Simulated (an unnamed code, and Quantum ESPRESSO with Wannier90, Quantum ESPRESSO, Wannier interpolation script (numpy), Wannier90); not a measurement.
## CrO2: Hall conductivities by two programs

The same cell of CrO2 goes through two programs. Which numbers are robust?

Method: PBE, plane waves, spinors with spin–orbit coupling; Wannier interpolation, in the unnamed code, and Quantum ESPRESSO with Wannier90.

### Step 1. Starting point

Symmetry: P4_2/mnm, No. 136, tetragonal system. The conventional cell has a = 4.421 Å, b = 4.421 Å, c = 2.917 Å, α = 90.00°, β = 90.00°, γ = 90.00°. Nearest to Cr lie 6 O at 1.88 to 1.92 Å. Nearest to O lie 3 Cr at 1.88 to 1.92 Å. Farther neighbours and most contacts between anions are not listed.

The cell is taken from the Crystallography Open Database. 

### Step 2. Self-consistent run, the unnamed code

Without spin–orbit coupling the anomalous Hall conductivity of a collinear magnet vanishes, so the run uses two-component states. It also sets the energy scale for the windows of the Wannier step. With the coupling on, the direction of the moments lowers the symmetry and decides which components may be finite. A path through the zone is solved too, as a test for the model.

Starting order: parallel moments, majority spin along (0.00, 0.00, 1.00).

input.yaml

```yaml
crystal:
  lattice:
    - [4.421, 0.0, 0.0]
    - [0.0, 4.421, 0.0]
    - [0.0, 0.0, 2.917]
  atoms:
    - { symbol: Cr, position: [0.0, 0.0, 0.0], spin: 3.0, spin_axis: [0.0, 0.0, 1.0] }
    - { symbol: Cr, position: [0.5, 0.5, 0.5], spin: 3.0, spin_axis: [0.0, 0.0, 1.0] }
    - { symbol: O, position: [0.301, 0.301, 0.0] }
    - { symbol: O, position: [0.199, 0.801, 0.5] }
    - { symbol: O, position: [0.699, 0.699, 0.0] }
    - { symbol: O, position: [0.801, 0.199, 0.5] }
kpoints:
  mp_grid: { grid: [4, 4, 6] }
  band_path:
    path:
      - [0.0, 0.0, 0.0]
      - [0.0, 0.5, 0.0]
      - [0.5, 0.5, 0.0]
      - [0.0, 0.0, 0.0]
      - [0.0, 0.0, 0.5]
      - [0.0, 0.5, 0.5]
    npoints: 15
scf:
  occupations: { method: fermi_dirac, width: 0.05 }
  n_extra_bands: 22
  max_iter: 120
  lower_state_search: "off"
hamiltonian:
  xc: pbe
  pseudopotentials: { kind: nc_fr }
magnetization:
  noncollinear: true
  spin_orbit: true
basis:
  ecutwfc: 900.0
output:
  write_bands: true
  eigenvalues: true
checkpoint:
  write: ck
```

Launch:

```sh
dft run input.yaml --threads 8 --pin off --max-ram 24576MiB --backend cpu --events-out ev --progress --plain --runs-dir out
```

Numbers of over 12 decimals in the logs are rounded to 6 here.

Log:

```text
Warning: basis.ecutwfc = 900 eV is below the records' recommended 1278.935154 eV, and the density's cutoff is lower with it unless basis.ecutrho_ratio is high enough to keep the records' density cutoff: compare with a run at a higher cutoff
scf.n_extra_bands = 22 over 52 filled bands (N_el = 52.0): the run solves 74 bands
Engine: dft, aarch64-unknown-linux-gnu
Pseudopotentials: kind: nc_fr
[...]
k-point 0: bands = [... 48 lower, 9.6450, 9.6856, 9.7089, 9.9176, 10.2458, 11.9587, 12.0466, 12.0619, ... 18 higher]
  k-point 1: bands = [... 48 lower, 9.8384, 9.9720, 10.0069, 10.6861, 10.6873, 11.9094, 11.9411, 12.4475, ... 18 higher]
  k-point 2: bands = [... 48 lower, 9.9615, 10.2895, 10.3014, 11.3664, 11.3674, 11.5042, 12.1367, 12.7723, ... 18 higher]
  k-point 23: bands = [... 48 lower, 10.1473, 10.1473, 10.6801, 10.6801, 10.8699, 10.8699, 12.3673, 12.3673, ... 18 higher]
[key lines of the parts left out:]
SCF converged after 14 iterations
Magnetization: |M| = 3.9989 μB,  M = (-0.0000, -0.0000, +3.9989) μB
Free energy (F): -6645.540629 eV
Fermi energy:    10.866372 eV
```

Run time: 37 s. Hardware: 8 threads of Arm Neoverse V2, shared host; peak memory 1.9 GiB.

Numbers from this step:

- Fermi energy: 10.87 eV
- magnetization: 3.999 μB

The run ends ferromagnetic, in the typed pattern.

The cutoff lies under the one recommended for these potentials, to save time; total energies need not be converged at it.

### Step 3. Overlaps and projections

Hall sums need up to millions of k-points, far too many to solve directly. Wannier functions carry the Hamiltonian from a coarse mesh to any point. States in the frozen window are kept exactly on the mesh, and the wide outer window gives the s and p orbitals states to project on.

Trial orbitals: Cr 4s, Cr 3d, O 2s and O 2p (56 spinor functions). The windows are counted from the Fermi energy of the run before: outer to 18.7 eV above it, frozen to 2.0 eV.

input.yaml, the sections that differ from step 2:

```yaml
kpoints:
  mp_grid: { grid: [4, 4, 6] }
checkpoint:
  read: ck
  post_process_only: true
output:
  wannier:
    kmesh: [3, 3, 4]
    projections:
      - { species: Cr, l: s, shell: 4 }
      - { species: Cr, l: d, shell: 3 }
      - { species: O, l: s, shell: 2 }
      - { species: O, l: p, shell: 2 }
    seedname: w
    disentanglement:
      window: [-9.08, 29.6]
      frozen_window: [-9.08, 12.87]
      conv_tol: 1.0e-07
      mix: 1.0
    minimise: true
    stability_check: false
    conv_tol: 1.0e-05
    max_iter: 1500
    write_tb: true
    ahc: { kmesh: [12, 12, 16], sigma_tolerance_s_per_cm: 25.0 }
# crystal, scf, hamiltonian, magnetization, basis: as in step 2
```

Log:

```text
[...]
Crystal: 6 atoms, lattice volume = 57.013 Å³
Basis set: ecut = 900 eV, 3459 PW (Γ)
Bands: 74, of which v1, the nominal top of the filled ones, is band 52 counted from 1 (51 counted from 0)
Symmetry: 8 space group operations + 8 with time reversal
[...]
k-points: 24 of 96
Projection manifold: j_resolved (fully-relativistic pseudo-atomic orbitals)
[...]
k-point 2: bands = [... 48 lower, 9.9615, 10.2895, 10.3014, 11.3664, 11.3674, 11.5042, 12.1367, 12.7723, ... 18 higher]
  k-point 23: bands = [... 48 lower, 10.1473, 10.1473, 10.6801, 10.6801, 10.8699, 10.8699, 12.3673, 12.3673, ... 18 higher]
Wannier search: line search 1 of at most 1500: gauge-dependent spread (as the search counts it) 8.5682228 Å², largest recent change 2.8e0 Å² against conv_tol 1.0e-5 Å², 0 stops escaped
[...]
[key lines of the parts left out:]
Magnetization: |M| = 3.9989 μB,  M = (-0.0000, +0.0000, +3.9989) μB
Free energy (F): -6645.540629 eV
Fermi energy:    10.866372 eV
```

Elapsed: 89 s, on 8 threads; peak memory 2.1 GiB.

Numbers from this step:

| Item | Value |
| --- | --- |
| gauge-invariant spread | 29.64 Å² |
| total spread | 34.03 Å² |
| line searches of the spread | 112 |
| subspace iterations | 28 |

The run warns that some states missed the solver's threshold; the test on the path below shows whether that reached the model.

### Step 4. Interpolation on dense meshes

Now the model is summed over the zone. Several meshes show the convergence; the finer ones use the symmetry of the state to skip equivalent points.

A script picks the subspace from the projections, lowers the spread by a short descent, and takes spin and orbital operators from the orthonormalised projections. Pairs of states closer than 0.02 eV are damped in the spin and orbital sums (the key broadening serves the optics alone). Meshes are rounded to multiples of the Wannier mesh, and the results are averaged over the point group, which imposes its zeros and equalities. The tops of the windows are set anew from the energies on the Wannier mesh. Vectors are given as (σ_yz, σ_zx, σ_xy). The axis is that of the majority spin, which the programs print as a positive magnetization (up less down electrons); the magnetic moment of electrons points against their spin, so papers that count along it give the other sign.

berry.in

```
seed = w
model = projections
fermi_energy = 10.86637
temperature = 300
threads = 8
electrons = 36
moments = -0.000 0.000 1.931  0.000 -0.000 1.931  -0.000 -0.000 0.292  0.000 -0.000 0.292  0.000 0.000 0.292  -0.000 0.000 0.292
meshes = 24 24 32  48 48 64  75 75 100
reduce_mesh = true
outer_window = -9.08 29.24
frozen_window = -9.08 12.87
subspace_iterations = 15
spread_steps = 150
start = atomic
broadening = 0.1
plane = -0.5 -0.0 -0.5  1 0 0  0 0 1
plane_points = 61
node_window = 0.2
node_mesh = 10
tight_binding_limit = true
bands_file = bands.tsv
path = 0 0 0  0 0.5 0  0.5 0.5 0  0 0 0  0 0 0.5  0 0.5 0.5
check_window = 1.5
```

Launch:

```sh
python berry.py berry.in
```

Log:

```text
Wannier interpolation of Berry-phase quantities

 bands 92, functions 56, k-points 36 (3 3 4), neighbours 6
 states in the outer window: 66 to 74; frozen: 40 to 44
 subspace: Omega_I = 30.1436 A^2 after 15 iterations; least singular value of the projections 2.40e-01; spread descent 123 steps; share on the trial orbitals 0.9905
 total spread 34.6416 A^2
   n      centre (A)                     spread (A^2)
   1    0.0000    0.0000    0.0000     2.0052
   2    0.0000    0.0000    0.0000     2.3289
   3    2.2105    2.2105    1.4585     2.0052
   4    2.2105    2.2105    1.4585     2.3289
   5    0.0000    0.0000    0.0000     0.5164
   6    0.0000    0.0000    0.0000     0.5646
[...]
sums are averaged over 16 operations of the point group (8 with time reversal)
 Fermi level of the model for 36 electrons at 300 K: 10.8477 eV (-19 meV from the typed one)

 bands on the path within 1.5 eV of the Fermi level: miss against the run's own, r.m.s. 3.5 meV, largest 18 meV (1302 levels)
 model ready after 26 s

 anomalous Hall conductivity at the Fermi level (S/cm)
   mesh            T = 0: yz          zx          xy    |  T: yz          zx          xy       seconds   points summed
   24   24   32          0.0         0.0        18.0  |         0.0         0.0        23.3      20.2     18432
   48   48   64          0.0         0.0        19.5  |         0.0         0.0        23.9      15.3     14580
   75   75  100          0.0         0.0        21.3  |         0.0         0.0        28.7      42.6     42588
 mesh 24 24 32: spin Hall z:xy x:yz y:zx     -10.6      -0.6      -3.3; orbital    -531.8    -448.3    -435.3; Nernst   0.000   0.000   0.127
 mesh 48 48 64: spin Hall z:xy x:yz y:zx     -10.9      -0.6      -3.3; orbital    -524.4    -448.5    -446.3; Nernst   0.000   0.000   0.231
 mesh 75 75 100: spin Hall z:xy x:yz y:zx     -10.9      -0.6      -3.3; orbital    -526.3    -447.8    -445.8; Nernst   0.000   0.000   0.129
 without the off-diagonal position elements, mesh 48 48 64, at T:         0.0         0.0        23.3
 largest part removed by the averaging on the shifted mesh 24 24 32 (noise of model and mesh): ahc 0, shc 0, ohc 3

 at the Fermi level, T = 300 K: states below 36.000, density of states 1.153 /eV a cell
 anomalous Nernst conductivity yz zx xy (A/(m K)):     0.000     0.000     0.129
 plasma energies xx yy zz (eV):    2.109    2.109    1.947
 spin moment of the model (muB):    0.000    0.000    3.950
 orbital moment about the atoms (muB):   0.0000   0.0000  -0.0660
 spin Hall conductivity ((hbar/e) S/cm); rows current, columns field
   x         0.0        0.0        0.0
             0.0        0.0       -0.6
             0.0        3.3        0.0
   y         0.0        0.0        0.6
             0.0        0.0        0.0
            -3.3        0.0        0.0
   z         0.0      -10.9        0.0
            10.9        0.0        0.0
             0.0        0.0        0.0
 orbital (atom-centred) Hall conductivity ((hbar/e) S/cm); rows current, columns field
   x         0.0        0.0        0.0
             0.0        0.0     -447.8
             0.0      445.8        0.0
   y         0.0        0.0      447.8
             0.0        0.0        0.0
          -445.8        0.0        0.0
   z         0.0     -526.3        0.0
           526.3        0.0        0.0
             0.0        0.0        0.0
[...]
curvature map on 61 x 61 points: largest |Omega| x y z (A^2)        3.4        0.0      178.4

 touching points of neighbouring bands within 0.2 eV: 12 found (5 s; the search isn't exhaustive)
    k (fractional)              lower band  E-EF (eV)  Chern number
  -0.3213  -0.3213  -0.3913       36       0.048 line or unresolved
   0.3203   0.3203  -0.3911       36       0.049 line or unresolved
  -0.0261   0.4999   0.1642       35      -0.101 line or unresolved
   0.5000  -0.0240   0.1267       35      -0.137 line or unresolved
  -0.4997  -0.4997   0.4092       36      -0.055 line or unresolved
   0.5000   0.4997   0.4998       37       0.016 line or unresolved
  -0.3213  -0.3213   0.3913       36       0.048 line or unresolved
  -0.4908  -0.5000  -0.5000       35      -0.175 line or unresolved
   0.4997   0.4997  -0.4092       36      -0.055 line or unresolved
   0.0239   0.0000   0.5000       35       0.044 line or unresolved
   0.3212  -0.3212  -0.3913       36       0.048 line or unresolved
  -0.3212   0.3212  -0.3913       36       0.048 line or unresolved

 done after 129 s
```

It took 2.2 min on 8 threads; peak memory 0.6 GiB; 13 min of CPU time.

The model follows the run's bands within 1.5 eV of the Fermi energy to 3.5 meV r.m.s. and 18 meV at worst, inside the 50 and 400 meV that were set as limits.

On the meshes from coarse to fine the Hall conductivity along the spin axis at 300 K reads 23, 24 and 29 S/cm. The value is small, and the last step changes it by about 5.

On the meshes from coarse to fine the spin Hall component z:xy at 300 K reads -11, -11 and -11 (hbar/e) S/cm. The value is small.

T = 300 K, mesh [75, 75, 100]. Table of anomalous Hall conductivity, xy by shift of the Fermi energy, zero at the neutral filling:

shift of the Fermi energy (eV), anomalous Hall conductivity, xy (S/cm) and a bar from the least value:
```
    -1.50         68 ##########
    -1.35          9 ########
    -1.20        -16 #######
    -1.05        -28 #######
    -0.95        -79 #####
    -0.80       -247 
    -0.65        263 ################
    -0.50        700 ##############################
    -0.35        353 ###################
    -0.20        265 ################
    -0.05         37 #########
     0.00         29 #########
     0.05         19 ########
     0.20         12 ########
     0.35         19 ########
     0.50         12 ########
     0.65          1 ########
     0.80          2 ########
     0.95          0 ########
     1.05          8 ########
     1.20          0 ########
     1.35        -42 ######
     1.50        -61 ######
```

T = 300 K, mesh [75, 75, 100]. Spin Hall conductivity, z:xy against shift of the Fermi energy, zero at the neutral filling:

```tsv
shift of the Fermi energy (eV)	spin Hall conductivity, z:xy ((hbar/e) S/cm)
-1.50	12.2
-1.35	-0.3
-1.20	1.7
-1.05	-1.1
-0.95	17.2
-0.80	77.5
-0.65	-98.5
-0.50	-286
-0.35	-157
-0.20	-118
-0.05	-16.1
0.00	-10.9
0.05	-8.4
0.20	-6.2
0.35	-6.7
0.50	-4.1
0.65	-3.3
0.80	-2
0.95	-0.5
1.05	-0.8
1.20	-5.4
1.35	-12.4
1.50	-12.4
```

### Step 5. The state with spin–orbit coupling, Quantum ESPRESSO

The second program starts from the same cell and the same pattern of moments (typed as fractions of the valence charge, somewhat larger).

Starting order: parallel moments, majority spin along (0.00, 0.00, 1.00).

scf.in

```
&control
  calculation = 'scf', prefix = 'w', outdir = './tmp', pseudo_dir = './pseudo'
/
&system
  ibrav = 0, nat = 6, ntyp = 2
  ecutwfc = 71
  occupations = 'smearing', smearing = 'fd', degauss = 0.003675
  nbnd = 75
  noncolin = .true., lspinorb = .true.
  starting_magnetization(1) = 0.321, angle1(1) = 0.0000, angle2(1) = 0.0000
/
&electrons
  conv_thr = 1e-09, mixing_beta = 0.4, mixing_mode = 'plain', electron_maxstep = 100
/
CELL_PARAMETERS angstrom
 4.42100000 0.00000000 0.00000000
 0.00000000 4.42100000 0.00000000
 0.00000000 0.00000000 2.91700000
ATOMIC_SPECIES
 Cr 1.0 Cr.upf
 O 1.0 O.upf
ATOMIC_POSITIONS crystal
 Cr 0.00000000 0.00000000 0.00000000
 Cr 0.50000000 0.50000000 0.50000000
 O 0.30100000 0.30100000 0.00000000
 O 0.19900000 0.80100000 0.50000000
 O 0.69900000 0.69900000 0.00000000
 O 0.80100000 0.19900000 0.50000000
K_POINTS automatic
 4 4 6 0 0 0
```

Launch:

```sh
OMP_NUM_THREADS=1 mpirun -n 8 pw.x -nk 8 -in scf.in > scf.out
```

Log:

```text
[excerpt: banner, timings and solver notes left out]
Program PWSCF v.7.5 starts
     bravais-lattice index     =            0
     lattice parameter (alat)  =       8.3545  a.u.
     unit-cell volume          =     384.7460 (a.u.)^3
     number of atoms/cell      =            6
     number of atomic types    =            2
     number of electrons       =        52.00
     number of Kohn-Sham states=           75
[...]
Called by *egterg:
     Called by h_psi:
     General routines
     Parallel routines
=------------------------------------------------------------------------------=
   JOB DONE.
=------------------------------------------------------------------------------=
=------------------------------------------------------------------------------=
   JOB DONE.
=------------------------------------------------------------------------------=
[key lines of the parts left out:]
total magnetization       =     0.00     0.00     4.00 Bohr mag/cell
!    total energy              =    -488.47193079 Ry
the Fermi energy is    10.8560 ev
convergence has been achieved in  14 iterations
```

This step gave:

| Item | Value |
| --- | --- |
| Fermi energy | 10.86 eV |
| magnetization | 0, 0, 4 μB |
| absolute magnetization | 4.76 μB |

The run ends ferromagnetic, in the typed pattern.

### Step 6. States on the Wannier mesh

This interface needs every point of a uniform mesh, without symmetry, and many empty states for the outer window.

nscf.in

```
&control
  calculation = 'nscf', prefix = 'w', outdir = './tmp', pseudo_dir = './pseudo', verbosity = 'low'
/
&system
  ibrav = 0, nat = 6, ntyp = 2
  ecutwfc = 71
  occupations = 'smearing', smearing = 'fd', degauss = 0.003675
  nbnd = 102
  noncolin = .true., lspinorb = .true.
  starting_magnetization(1) = 0.321, angle1(1) = 0.0000, angle2(1) = 0.0000
  nosym = .true., noinv = .true.
/
&electrons
  conv_thr = 1e-09, mixing_beta = 0.4, mixing_mode = 'plain', electron_maxstep = 100, diago_full_acc = .true.
/
CELL_PARAMETERS angstrom
 4.42100000 0.00000000 0.00000000
 0.00000000 4.42100000 0.00000000
 0.00000000 0.00000000 2.91700000
ATOMIC_SPECIES
 Cr 1.0 Cr.upf
 O 1.0 O.upf
ATOMIC_POSITIONS crystal
 Cr 0.00000000 0.00000000 0.00000000
 Cr 0.50000000 0.50000000 0.50000000
 O 0.30100000 0.30100000 0.00000000
 O 0.19900000 0.80100000 0.50000000
 O 0.69900000 0.69900000 0.00000000
 O 0.80100000 0.19900000 0.50000000
K_POINTS crystal
36
 0.0000000000 0.0000000000 0.0000000000 0.02777778
 0.0000000000 0.0000000000 0.2500000000 0.02777778
 0.0000000000 0.0000000000 0.5000000000 0.02777778
 ... (the rest of the uniform mesh)
```

Launch:

```sh
OMP_NUM_THREADS=1 mpirun -n 8 pw.x -nk 8 -in nscf.in > nscf.out
```

Log:

```text
[excerpt: banner, timings and solver notes left out]
[banner, memory and clock lines left out]
     bravais-lattice index     =            0
     lattice parameter (alat)  =       8.3545  a.u.
     unit-cell volume          =     384.7460 (a.u.)^3
     number of atoms/cell      =            6
     number of atomic types    =            2
     number of electrons       =        52.00
     number of Kohn-Sham states=          102
     kinetic-energy cutoff     =      71.0000  Ry
     charge density cutoff     =     284.0000  Ry
[...]
14.7543  15.1121  15.2353  15.8357  21.6448  21.7917  22.9081  22.9889
    23.9119  24.3491  25.0335  25.4096  25.4394  25.7329  25.8715  26.0488
    27.1071  27.6696  27.8014  28.0822  28.1789  28.4949  28.9194  29.0885
    30.0234  30.4637  30.9741  31.5396  31.7515  32.4775  34.6286  34.8214
    35.1321  35.3014  35.4454  35.8124  36.8262  37.2567
     the Fermi energy is    10.8122 ev
     (compare with:    10.8560 eV, computed in scf)
     XML data file, pseudopotentials, collected wavefunctions
```

### Step 7. The interface to Wannier90

Overlaps between neighbouring points give spreads and the position operator; the spin matrices serve the spin current.

pw2wan.in

```
&inputpp
  outdir = './tmp', prefix = 'w', seedname = 'w'
  write_mmn = .true., write_amn = .true., write_spn = .true., spn_formatted = .true.
/
```

Launch:

```sh
OMP_NUM_THREADS=1 mpirun -n 8 pw2wannier90.x -in pw2wan.in > pw2wannier90.out
```

Log:

```text
[excerpt: banner, timings and solver notes left out]
[banner, memory and clock lines left out]
     Reading nscf_save data
     ./tmp/w.save/
     IMPORTANT: XC functional enforced from input :
     Exchange-correlation= PBE
                           (   1   4   3   4   0   0   0)
     Any further DFT definition will be discarded
     Please, verify this is what you really want
     Check: negative core charge=   -0.000007
     Reading collected, re-writing distributed wavefunctions
      Spin CASE ( non-collinear )
  Wannier mode is: standalone
  -----------------
[...]
0.000000    0.000000    0.000000  0  1  1    1.000000
[... cut ...]
  *** Compute  A projections
  Number of local k points =       36
  AMN calculated
  ---------------
  *** Compute  M
  ---------------
  Number of local k points =       36
  MMN calculated
  ------------------
  *** Compute  Spin
  ------------------
  Number of local k points =       36
  SPIN calculated
  *** Orbital terms are not computed
  *** SHC terms are not computed
  ----------------
  *** Write bands
  ----------------
  *** Plot info is not printed
  *** Parity info is not printed
  ------------
  *** Stop pp
  ------------
     Internal routines:
     Internal routines:
```

[end of part 1 of 2]

[Logs and program files are shortened in this print: banners, set-up blocks, solver, clock and traceback lines can be left out without a mark of their own.]

[Logs are printed without paths, hosts, clocks, repeated set-up lines and the standing remarks that a program may print on its own settings, such as how far it seeks lower states.]

[Hosts, paths, dates, database ids (printed as entryN), source tags and the programs' standing remarks are cut or masked in the printed files.]

[Where a cell is said to come from a database of computed structures, the database is the Materials Project.]

[Lattice constants of own cells that a recipe calls measured were typed without a cited source.]
